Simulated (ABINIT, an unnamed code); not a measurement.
# Quasiparticle gap of F (C2/c) in ABINIT, part 3 of 3

Wanted: ground state, empty states, screening and self-energy for F (C2/c).

ABINIT 10.8.3; LDA and many-body steps on it, plane waves. Known limits of the many-body steps: not at the basis limit; coarse k mesh.

So far. Step 4 (Empty states on the mesh, 4×4×2 mesh, 108 bands): On this mesh the gap is 2.348 eV. Step 5 (Screening, 4×4×2 mesh, 100 bands, screening to 176.9 eV): Local fields lower ε∞ by 13 %. On a Γ-centred mesh this coarse the value itself is usually too large, while a short band sum pulls it down.

## (6) Self-energy, 4×4×2 mesh, 100 bands, screening to 176.9 eV

The self-energy is evaluated for the states that the input lists, and the levels follow from it, in one-shot runs by the linearised quasiparticle equation.

This step: G0W0 on LDA, plane waves, norm-conserving pseudopotentials.

Input file run.abi:

```
acell 3*1.0 Angstrom
rprim 
  2.556322424600 -1.584027248600 -0.000000000000
  2.556322424600 1.584027248600 -0.000000000000
  -0.562110604000 -0.000000000000 6.597708898900
ntypat 1
znucl 9
natom 4
typat 1 1 1 1
xred 
  0.595832880000 0.915335970000 0.597955500000
  0.084664030000 0.404167120000 0.902044500000
  0.404167120000 0.084664030000 0.402044500000
  0.915335970000 0.595832880000 0.097955500000
pp_dirpath "pseudos"
pseudos "F.upf"
ecut 36
ngkpt 4 4 2
nshiftk 1
shiftk 0 0 0
kptopt 1
chksymbreak 0
istwfk *1
occopt 1
irdwfk 1
optdriver 4
nband 100
gwcalctyp 0
ecutsigx 36
symsigma 1
nkptgw 1
kptgw 
  0.0000000000 0.0000000000 0.0000000000
bdgw 
  13 16
ecuteps 6.5
irdscr 1
ppmodel 1
indata_prefix "in"
outdata_prefix "out"
tmpdata_prefix "tmp"
```

Started as:

```
$ OMP_NUM_THREADS=1 mpirun -n 4 abinit run.abi > log
```

Numbers of over 12 decimals in the logs are rounded to 6 here.

The program printed:

```text
.Version 10.8.3 of ABINIT. v10.8.2 released Aug 2026.

 Symmetries : space group C2/c (# 15); Bravais mC (1-face-center monocl.)
[... echo of the input left out ...]
== DATASET  1 ==================================================================
-   mpi_nproc: 4, omp_nthreads: 1 (-1 if OMP is not activated)

--- !DatasetInfo
iteration_state: {dtset: 1, }
dimensions: {natom: 4, nkpt: 14, mband: 100, nsppol: 1, nspinor: 1, nspden: 1, mpw: 3742, }
cutoff_energies: {ecut:  36.0, pawecutdg:  -1.0, }
electrons: {nelect:   2.80000000E+01, charge:   0.00000000E+00, occopt:   1.00000000E+00, tsmear:   1.00000000E-02, }

 SIGMA: Calculation of the GW corrections

 Based on a program developped by R.W. Godby, V. Olevano, G. Onida, and L. Reining.
 Incorporated in ABINIT by V. Olevano, G.-M. Rignanese, and M. Torrent.
.Using double precision arithmetic ; gwpc =  8

[... cell and pseudopotentials left out ...]
--------------------------------------------------------------------------------

 ==== K-mesh for the wavefunctions ====
 Number of points in the irreducible wedge :    14
[... list of points left out ...]
 Together with  4 symmetry operations and time-reversal symmetry
 yields    32 points in the full Brillouin Zone.

 ==== Q-mesh for screening function ====
 Number of points in the irreducible wedge :    14
[... list of points left out ...]
 Together with  4 symmetry operations and time-reversal symmetry
 yields    32 points in the full Brillouin Zone.

 vcoul_init : cutoff-mode = AUXILIARY_FUNCTION
 q-points for optical limit:   1
     1)      0.000010    0.000020    0.000030
 setmesh: FFT mesh size selected  =    32x   32x   72
          total number of points  =        73728

 Number of electrons calculated from density =   28.0000; Expected =   28.0000
 average of density, n =  0.077653
 r_s =    1.4541
 omega_plasma =   26.8804 [eV]

 === KS Band Gaps ===
  >>>> For spin  1
   Minimum direct gap =   2.3481 [eV], located at k-point      :   0.0000  0.0000  0.0000
   Fundamental gap    =   2.3481 [eV], Top of valence bands at :   0.0000  0.0000  0.0000
                                       Bottom of conduction at :   0.0000  0.0000  0.0000
 SIGMA fundamental parameters:
 PLASMON POLE MODEL  1
 number of plane-waves for SigmaX                 3701
 number of plane-waves for SigmaC and W            287
 number of plane-waves for wavefunctions          3701
 number of bands                                   100
 number of independent spin polarizations            1
 number of spinorial components                      1
 number of k-points in IBZ                          14
 number of q-points in IBZ                          14
 number of symmetry operations                       4
 number of k-points in BZ                           32
 number of q-points in BZ                           32
 number of frequencies for dSigma/dE                 9
 frequency step for dSigma/dE [eV]                0.25
 number of omega for Sigma on real axis              0
 max omega for Sigma on real axis  [eV]           0.00
 zcut for avoiding poles [eV]                     0.10

 EPSILON^-1 parameters (SCR file):
 dimension of the eps^-1 matrix on file            287
 dimension of the eps^-1 matrix used               287
 number of plane-waves for wavefunctions          3701
 number of bands                                   100
 number of q-points in IBZ                          14
 number of frequencies                               2
 number of real frequencies                          1
 number of imag frequencies                          1

 matrix elements of self-energy operator (all in [eV])

 Perturbative Calculation

--- !SelfEnergy_ee
iteration_state: {dtset: 1, }
kpoint     : [   0.000,    0.000,    0.000, ]
spin       : 1
KS_gap     :    2.348
QP_gap     :    8.128
Delta_QP_KS:    5.779
data: !SigmaeeData |
     Band     E0 <VxcDFT>   SigX SigC(E0)      Z dSigC/dE  Sig(E)    E-E0       E
       13  -4.139 -23.575 -32.236   5.690   0.796  -0.256 -25.940  -2.366  -6.505
       14  -4.080 -23.618 -32.282   5.687   0.796  -0.256 -25.989  -2.371  -6.451
       15  -1.732 -22.265 -15.379  -2.641   0.803  -0.245 -18.856   3.408   1.676
       16  -0.609 -24.172 -16.310  -3.088   0.788  -0.269 -20.409   3.763   3.154

== END DATASET(S) ==============================================================
================================================================================

 -outvars: echo values of variables after computation  --------
           etotal      0.0000000000E+00
            nband         100
             nkpt          14
          spgroup          15
 [... the other variables as echoed above ...]

 Calculation completed.
```

This step gave:

- G0W0 gap on the points computed: 8.127 eV
- starting gap on the mesh: 2.348 eV
- k of the valence top: 0, 0, 0
- k of the conduction bottom: 0, 0, 0
- Z at the valence top: 0.796
- Z at the conduction bottom: 0.803
- least direct G0W0 gap on the computed points: 8.127 eV

The gap on the mesh goes from 2.35 eV to 8.13 eV, a correction of +5.78 eV.

Limits: finite bands, cutoff and mesh; coarse k mesh. v1 is the top filled band, c1 the lowest empty one. Levels before and after the correction, in eV, zero at the valence-band top of each column:

|  | conduction bottom | valence top |
| --- | --- | --- |
| Kohn-Sham | 2.35 | 0.00 |
| G0W0 | 8.13 | 0.00 |

```csv
,level,energy (eV)
Kohn-Sham,Γ v2,-0.059
Kohn-Sham,Γ v1,0.000
Kohn-Sham,Γ c1,2.348
Kohn-Sham,Γ c2,3.471
G0W0,Γ v2,-0.054
G0W0,Γ v1,0.000
G0W0,Γ c1,8.127
G0W0,Γ c2,9.605
```

## (8) What came out

```json
{
 "LDA gap": "2.35 eV, direct",
 "G0W0 gap on the mesh": "8.13 eV",
 "GW settings": "4×4×2 mesh, 100 bands, screening to 176.9 eV, Godby-Needs plasmon pole",
 "known limits": "not at the basis limit; coarse k mesh"
}
```

G0W0 moves the gap on the mesh from 2.35 eV to 8.13 eV (+5.78 eV), with Z of 0.80 and 0.80 at the edges. Local fields lower the RPA ε∞ on this mesh from 2.39 to 2.07; a Γ-centred mesh this coarse tends to raise both, most where the direct gap is narrow, while a short band sum lowers them. Only 1 of the mesh's irreducible points was corrected, so a valley elsewhere could overtake. The dearest step here is «empty states on the mesh». Bands and cutoff are finite, so the gap is not at the basis limit. The miss can reach some tenths of an eV and take either sign; the mesh is an error of its own. In the G0W0 run levels were corrected at 1 k point alone, so a gap called «on the mesh» is the least over those, and an edge elsewhere would be missed. The 4×4×2 mesh is coarse for this cell, which bears on the long-range parts of exchange and screening.

[Paths, hosts, dates, memory and timing lines, banners, echoed tables and standing remarks are left out of the program output.]

[Logs are printed without paths, hosts, clocks, repeated set-up lines and the standing remarks that a program may print on its own settings, such as how far it seeks lower states.]

[Runs of the session that timed out or met a known fault of the program may be left out.]

[Hosts, paths, dates, database ids (printed as entryN), source tags and the programs' standing remarks are cut or masked in the printed files.]

[G0W0 gaps are taken among the corrected bands and points alone; a level outside them can change the order at an edge.]

[Where the unnamed code stands beside ABINIT at settings called matched, ABINIT's density can come from a denser mesh and the files from another edition; pairs whose starting gaps differed by over 0.03 eV were left out, so agreement reads better than it is.]
